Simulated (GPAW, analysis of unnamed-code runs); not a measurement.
# A hop of Be in Be2C (Fm-3m), charge 0 (GPAW), part 2 of 3

Wanted: path and barrier of a jump of Be in Be2C (Fm-3m) at charge 0. The case: V_Be hop (3.1 Å), in a cell of 48 host atoms with 1 Be taken out.

GPAW 26.7.0; GPAW plane-wave PAW DFT, PBE; nudged elastic band between two relaxed defect structures.

So far: The starting structure; Relaxation of the start point, charge 0.

### 3. Relaxation of the end point, charge 0

Level of this step: GPAW plane-wave PAW DFT, PBE; relaxation of all atoms of a defect supercell (GPAW).

The end point is relaxed in the same cell and settings, so that the two energies compare. Atoms more than 3.2 Å from the middle of the hop start where the first relaxation left them, the nearer ones on or close to their ideal places, with small random displacements.

File run.py:

```python
import numpy as np
from ase.io import read, write
from ase.parallel import parprint, world
from gpaw import GPAW, PW
from ase.optimize import BFGS

atoms = read('POSCAR')
calc = GPAW(mode=PW(520),
            xc='PBE',
            kpts={'size': (1, 1, 1), 'gamma': True},
            occupations={'name': 'fermi-dirac', 'width': 0.001},
            nbands=71,
            convergence={'density': 1e-05, 'forces': 0.001},
            maxiter=150,
            symmetry='off',
            txt='gpaw.txt')
atoms.calc = calc
opt = BFGS(atoms, trajectory='relax.traj', logfile='-')
done = opt.run(fmax=0.02, steps=80)
parprint('Converged:', done)
energy = atoms.get_potential_energy()
forces = atoms.get_forces()
parprint(f'Energy: {energy:.6f} eV, largest force {np.linalg.norm(forces, axis=1).max():.4f} eV/A')
calc.write('gs.gpw')
write('final.xyz', atoms)
for s in range(calc.get_number_of_spins()):
    parprint('Levels (eV), spin', s, calc.get_eigenvalues(kpt=0, spin=s)[-16:].round(3))
```

File POSCAR:

```
Be C 
 1.0000000000000000
    -4.3478587242485922    4.3478587242485887    4.3478587242485762
     4.3478587242485851   -4.3478587242486029    4.3478587242485762
     4.3478587242485940    4.3478587242486135   -4.3478587242485762
 Be  C  
  31  16
Direct
  0.0001903449336028 -0.0002265154381589  0.2512713632716532
  0.2493965871309214  0.5005654806905516  0.4990642566247123
[... 14 atom lines left out ...]
 -0.0013511870283217  0.2499532007767745  0.4990927351873115
  0.0001984904927059  0.5003766587258711  0.2514834724250573
[... 2 atom lines left out ...]
  0.2498456612420618  0.2496796929282447  0.2485399094157364
  0.2502142487642061  0.4987274821912646 -0.0005547046044137
[... 4 atom lines left out ...]
  0.4992703327805960  0.7508486965700407  0.5003548539472333
  0.7511268105430265  0.0015752145105803  0.0009833267854481
[... 3 atom lines left out ...]
  0.0012030828230567  0.0006798779440696  0.0015181103488928
[... 1 atom line left out ...]
  0.0005084357060367  0.5015180213212594  0.5010892927819528
[... 2 atom lines left out ...]
  0.2513887122177889  0.2501859630633838  0.5010227677033411
  0.2490336981857847  0.4983976885147667  0.2489780771410181
[... 6 atom lines left out ...]
  0.7491284830527106  0.2491869034966240 -0.0016247321180393
[... 1 atom line left out ...]
  0.7497111515283633  0.7494834882758203  0.5022102717419830
```

Launch:

```console
OMP_NUM_THREADS=1 mpirun -n 8 gpaw python run.py > stdout
```

What it wrote:

```text
[shortened: banners, details of potentials and solvers, and blank lines are left out]
Input parameters:
  mode=PW(ecut=520.0),
  convergence={'density': 1e-05, 'forces': 0.001},
  kpts=MonkhorstPack(size=(1, 1, 1), gamma=True),
  maxiter=150,
  nbands=71,
  occupations=Occupations(name='fermi-dirac', width=0.001),
  symmetry=Symmetry(point_group=False, time_reversal=False),
  xc=XC(name='PBE')
Atoms  # Å, Bohr magnetons
|    | symbol |         x |         y |         z |    initial magnetic moments |
|  0 |     Be |  1.090680 |  1.094305 | -1.092650 | ( 0.0000,  0.0000,  0.0000) |
|  1 |     Be |  3.261908 |  1.077814 |  1.090868 | ( 0.0000,  0.0000,  0.0000) |
|  2 |     Be |  5.459905 |  1.054052 | -1.059259 | ( 0.0000,  0.0000,  0.0000) |
|  3 |     Be |  5.443002 | -1.090213 |  1.072323 | ( 0.0000,  0.0000,  0.0000) |
|  4 |     Be | -1.065362 |  1.084557 |  1.108255 | ( 0.0000,  0.0000,  0.0000) |
|  5 |     Be |  3.249832 |  3.244516 | -1.052656 | ( 0.0000,  0.0000,  0.0000) |
|  6 |     Be |  3.261979 | -1.091696 |  3.269637 | ( 0.0000,  0.0000,  0.0000) |
|  7 |     Be |  1.108027 |  5.454243 | -1.084240 | ( 0.0000,  0.0000,  0.0000) |
[...]
Unit cell  # Å
| periodic |         x |         y |         z |  lengths |     angles |
|      yes | -4.347859 |  4.347859 |  4.347859 | 7.530712 | 109.471221 |
|      yes |  4.347859 | -4.347859 |  4.347859 | 7.530712 | 109.471221 |
|      yes |  4.347859 |  4.347859 | -4.347859 | 7.530712 | 109.471221 |
Number of symmetries: 1
|   | kind |            matrix            |
| 0 |  E   |  1, 0, 0,  0, 1, 0,  0, 0, 1 |
BZ-sampling:
  Number of BZ points: 1
  Number of IBZ points: 1
  Monkhorst-Pack size: [1, 1, 1]
  Monkhorst-Pack shift: [0, 0, 0]
K-points  # in reciprocal-cell coordinates
|   |                                coordinates |     weight |
| 0 | (  0.00000000,   0.00000000,   0.00000000) | 1.00000000 |
Plane wave coefficients: 4391
Cutoff: 520.0 eV
Spin-components: 1 (collinear spins)
Bands:           71
Projectors:      173
Spin-degeneracy: 2
Datatype:        float64
Density:
  Valence electrons: 126.0
  Components: 1
  Grid points: [40 40 40]
  Charge: 0.0  # |e|
Potential:
  Grid points: [40 40 40]
species:
  Be:
    valence: 2
    | kind |    occ | energy [eV] | rcut [Å] |
    |   2s |  2.000 |      -5.610 |    0.794 |
    |   2p |  0.000 |      -2.018 |    0.794 |
    |    s |        |      21.602 |    0.794 |
    Using partial waves for Be as LCAO basis
  C:
    valence: 4
    | kind |    occ | energy [eV] | rcut [Å] |
    |   2s |  2.000 |     -13.751 |    0.635 |
    |   2p |  2.000 |      -5.284 |    0.635 |
    |    s |        |      13.461 |    0.635 |
    |    p |        |      21.927 |    0.635 |
    |    d |        |       0.000 |    0.635 |
    Using partial waves for C as LCAO basis
Reference energy: -28785.784030  # eV
eigensolver:
  Converge bands: occupied
  niter=2
density mixing:
  MSR1-Mixer
  Pratt-step length: 0.05
  Old densities: 10
  SVD Regularization: 0.005
  Good broyden scale: 1.0
  Trust region scale: 1.0
  Backstep threshold: 4.0
  History deletion threshold: 6.0
  Fourier metric: weight=20.0, sigma=0.015
occupation numbers:
  Fermi-Dirac:
    width: 0.0010  # eV
poisson solver:
  ecut: 4160.0  # eV
xc functional:
convergence criteria:
maximum number of iterations: 150
SCF iterations
|iter     | |      energy | eigst |  dens |force |
|iter:   1| | -278.774749 | +0.04 |       |      |
|iter:   2| | -275.720307 | -1.79 | -0.69 |      |
|iter:   3| | -265.338208 | -0.60 | -0.74 |      |
|iter:   4| | -265.417672 | -2.00 | -1.35 |      |
|iter:   5| | -265.527802 | -2.11 | -1.62 |      |
|iter:   6| | -265.423708 | -2.62 | -1.78 |      |
|iter:   7| | -265.409978 | -3.52 | -2.16 |      |
|iter:   8| | -265.403571c| -4.46 | -2.28 |      |
|iter:   9| | -265.400350c| -4.33 | -2.49 |      |
[...]
|iter:  11| | -265.398914c| -4.62 | -2.82 |      |
|iter:  12| | -265.398686c| -5.54 | -2.85 |      |
|iter:  13| | -265.398660c| -6.36 | -3.41 |      |
|iter:  14| | -265.398658c| -7.15 | -3.75 |      |
|iter:  15| | -265.398658c| -7.85c| -4.11 |      |
|iter:  16| | -265.398658c| -8.00c| -4.23 |      |
|iter:  17| | -265.398658c| -8.33c| -4.94 |      |
|iter:  18| | -265.398658c| -9.01c| -5.19c|      |
|iter:  19| | -265.398658c| -9.76c| -5.72c|-3.72c|
Converged in 19 steps
Energy contributions relative to reference atoms: (reference = -28785.784030)
Energy contributions:
  Kinetic:         223.657733
  Coulomb:        -157.739354
  Zero:             -1.581483
  External:          0.000000
  Xc:             -329.735553
  Entropy:          -0.000001
  Spinorbit:         0.000000
  Free energy:    -265.398658
  Extrapolated:   -265.398658
dipole moment: (16.614871, -27.942278, -49.257141)  # |e|*Ang
Fermi level: 8.593
Eigenvalues  # (at kpt = [0.000, 0.000, 0.000])
| band index |      eig [eV] | occ [0-2] |
|          0 |        -6.599 |     2.000 |
[...]
Gap: 0.022 eV
Transition (v -> c):
  (s=0, k=0, n=62, [0.00, 0.00, 0.00]) -> (s=0, k=0, n=63, [0.00, 0.00, 0.00])
No difference between direct/indirect transitions
Forces  # eV/Ang
|        x |        y |        z |
|  0.02414 | -0.49460 |  0.59789 |  # Be   0
| -1.26124 | -0.91764 |  0.42038 |  # Be   1
| -0.07774 |  0.49613 | -0.46420 |  # Be   2
|  0.35649 |  0.10855 |  0.08149 |  # Be   3
| -0.02096 | -0.53944 | -0.21468 |  # Be   4
|  0.62584 | -0.18142 | -0.59982 |  # Be   5
| -0.30510 |  0.25777 | -0.27913 |  # Be   6
|  0.51422 |  0.10962 |  0.58138 |  # Be   7
[...]
Atoms  # Å, Bohr magnetons
|    | symbol |         x |         y |         z |    initial magnetic moments |
|  0 |     Be |  1.091025 |  1.087239 | -1.084108 | ( 0.0000,  0.0000,  0.0000) |
|  1 |     Be |  3.243890 |  1.064705 |  1.096874 | ( 0.0000,  0.0000,  0.0000) |
|  2 |     Be |  5.458794 |  1.061139 | -1.065891 | ( 0.0000,  0.0000,  0.0000) |
|  3 |     Be |  5.448095 | -1.088662 |  1.073487 | ( 0.0000,  0.0000,  0.0000) |
|  4 |     Be | -1.065662 |  1.076851 |  1.105188 | ( 0.0000,  0.0000,  0.0000) |
|  5 |     Be |  3.258773 |  3.241924 | -1.061225 | ( 0.0000,  0.0000,  0.0000) |
|  6 |     Be |  3.257620 | -1.088014 |  3.265649 | ( 0.0000,  0.0000,  0.0000) |
|  7 |     Be |  1.115373 |  5.455809 | -1.075935 | ( 0.0000,  0.0000,  0.0000) |
[...]
Unit cell  # Å
| periodic |         x |         y |         z |  lengths |     angles |
[...]
Gap: 0.157 eV
[...]
Forces  # eV/Ang
|        x |        y |        z |
[...]
SCF iterations
|iter     | |      energy | eigst |  dens |force |
[...]
Converged in 12 steps
[...]
Energy contributions relative to reference atoms: (reference = -28785.784030)
Energy contributions:
  Kinetic:         224.471452
  Coulomb:        -159.618340
  Zero:             -1.576135
  External:          0.000000
  Xc:             -330.451570
  Entropy:          -0.000000
[...]
Free energy:    -267.174593
  Extrapolated:   -267.174593
[...]
Fermi level: 8.520
[...]
| band index |      eig [eV] | occ [0-2] |
[...]
Gap: 0.188 eV
[...]
Forces  # eV/Ang
|        x |        y |        z |
[...]
SCF iterations
|iter     | |      energy | eigst |  dens |force |
[...]
Converged in 9 steps
[...]
Energy contributions relative to reference atoms: (reference = -28785.784030)
Energy contributions:
  Kinetic:         224.349212
  Coulomb:        -159.529823
  Zero:             -1.575629
  External:          0.000000
  Xc:             -330.427168
  Entropy:          -0.000000
[...]
Free energy:    -267.183408
  Extrapolated:   -267.183408
[...]
Fermi level: 8.520
[...]
| band index |      eig [eV] | occ [0-2] |
[...]
Gap: 0.188 eV
[...]
Forces  # eV/Ang
|        x |        y |        z |
[...]
SCF iterations
|iter     | |      energy | eigst |  dens |force |
[...]
Converged in 10 steps
[...]
Energy contributions relative to reference atoms: (reference = -28785.784030)
Energy contributions:
  Kinetic:         224.176164
  Coulomb:        -159.405193
  Zero:             -1.574376
  External:          0.000000
  Xc:             -330.396952
  Entropy:          -0.000000
[...]
Free energy:    -267.200357
  Extrapolated:   -267.200357
[...]
Fermi level: 8.520
[...]
| band index |      eig [eV] | occ [0-2] |
[...]
Gap: 0.188 eV
[...]
Forces  # eV/Ang
|        x |        y |        z |
[...]
SCF iterations
|iter     | |      energy | eigst |  dens |force |
[...]
Converged in 9 steps
[...]
Energy contributions relative to reference atoms: (reference = -28785.784030)
Energy contributions:
  Kinetic:         224.222742
  Coulomb:        -159.440356
  Zero:             -1.574368
  External:          0.000000
  Xc:             -330.410064
  Entropy:          -0.000000
[...]
Free energy:    -267.202046
  Extrapolated:   -267.202046
[...]
Fermi level: 8.520
[...]
| band index |      eig [eV] | occ [0-2] |
[...]
Gap: 0.188 eV
[...]
Forces  # eV/Ang
|        x |        y |        z |
[...]
SCF iterations
|iter     | |      energy | eigst |  dens |force |
[...]
Converged in 9 steps
[...]
Energy contributions relative to reference atoms: (reference = -28785.784030)
Energy contributions:
  Kinetic:         224.300165
  Coulomb:        -159.497820
  Zero:             -1.574447
  External:          0.000000
  Xc:             -330.431796
  Entropy:          -0.000000
[...]
Free energy:    -267.203897
  Extrapolated:   -267.203897
[...]
Fermi level: 8.520
[...]
| band index |      eig [eV] | occ [0-2] |
[...]
Gap: 0.188 eV
[...]
Forces  # eV/Ang
|        x |        y |        z |
[...]
SCF iterations
|iter     | |      energy | eigst |  dens |force |
[...]
Converged in 9 steps
[...]
Energy contributions relative to reference atoms: (reference = -28785.784030)
Energy contributions:
  Kinetic:         224.321171
  Coulomb:        -159.512307
  Zero:             -1.574488
  External:          0.000000
  Xc:             -330.439129
  Entropy:          -0.000000
[...]
Free energy:    -267.204754
  Extrapolated:   -267.204754
[...]
Fermi level: 8.520
[...]
| band index |      eig [eV] | occ [0-2] |
[...]
Gap: 0.189 eV
[...]
Forces  # eV/Ang
|        x |        y |        z |
[...]
SCF iterations
|iter     | |      energy | eigst |  dens |force |
[...]
Converged in 9 steps
[...]
Energy contributions relative to reference atoms: (reference = -28785.784030)
Energy contributions:
  Kinetic:         224.313523
  Coulomb:        -159.504588
  Zero:             -1.574516
  External:          0.000000
  Xc:             -330.439797
  Entropy:          -0.000000
[...]
Free energy:    -267.205378
  Extrapolated:   -267.205378
[...]
Fermi level: 8.520
[...]
| band index |      eig [eV] | occ [0-2] |
[...]
Gap: 0.191 eV
[...]
Forces  # eV/Ang
|        x |        y |        z |
[...]
SCF iterations
|iter     | |      energy | eigst |  dens |force |
[...]
Converged in 8 steps
[...]
Energy contributions relative to reference atoms: (reference = -28785.784030)
Energy contributions:
  Kinetic:         224.297269
  Coulomb:        -159.490874
  Zero:             -1.574536
  External:          0.000000
  Xc:             -330.437536
  Entropy:          -0.000000
[...]
Free energy:    -267.205677
  Extrapolated:   -267.205677
[...]
Fermi level: 8.520
[...]
| band index |      eig [eV] | occ [0-2] |
[...]
Gap: 0.192 eV
[...]
Forces  # eV/Ang
|        x |        y |        z |
[...]
SCF iterations
|iter     | |      energy | eigst |  dens |force |
|iter:   1| | -267.205929c| -5.09 |       |      |
|iter:   2| | -267.205910c| -6.86 | -3.52 |      |
|iter:   3| | -267.205857c| -6.09 | -3.58 |      |
|iter:   4| | -267.205850c| -6.91 | -3.97 |      |
|iter:   5| | -267.205849c| -7.74c| -4.40 |      |
|iter:   6| | -267.205849c| -8.09c| -4.73 |      |
|iter:   7| | -267.205849c| -8.63c| -5.13c|-1.71 |
|iter:   8| | -267.205849c| -9.40c| -5.61c|-3.65c|
Converged in 8 steps
Energy contributions relative to reference atoms: (reference = -28785.784030)
Energy contributions:
  Kinetic:         224.286645
  Coulomb:        -159.481814
  Zero:             -1.574566
  External:          0.000000
  Xc:             -330.436115
  Entropy:          -0.000000
  Spinorbit:         0.000000
  Free energy:    -267.205849
  Extrapolated:   -267.205849
dipole moment: (-34.385123, -97.964464, -34.646573)  # |e|*Ang
Fermi level: 8.520
Eigenvalues  # (at kpt = [0.000, 0.000, 0.000])
| band index |      eig [eV] | occ [0-2] |
|          0 |        -6.504 |     2.000 |
[...]
Gap: 0.193 eV
Transition (v -> c):
  (s=0, k=0, n=62, [0.00, 0.00, 0.00]) -> (s=0, k=0, n=63, [0.00, 0.00, 0.00])
No difference between direct/indirect transitions
Forces  # eV/Ang
|        x |        y |        z |
|  0.00836 | -0.00424 | -0.00244 |  # Be   0
| -0.00494 | -0.00149 |  0.00916 |  # Be   1
|  0.00138 |  0.00685 | -0.00542 |  # Be   2
|  0.00035 |  0.00499 |  0.00136 |  # Be   3
|  0.00414 | -0.00903 |  0.00478 |  # Be   4
|  0.00224 | -0.00023 | -0.00408 |  # Be   5
| -0.00613 | -0.00083 | -0.00414 |  # Be   6
|  0.00768 | -0.00113 |  0.00330 |  # Be   7
```

[end of part 2 of 3]

[Logs are printed without paths, hosts, clocks, repeated set-up lines and the standing remarks that a program may print on its own settings, such as how far it seeks lower states.]

[Hosts, paths, dates, database ids (printed as entryN), source tags and the programs' standing remarks are cut or masked in the printed files.]
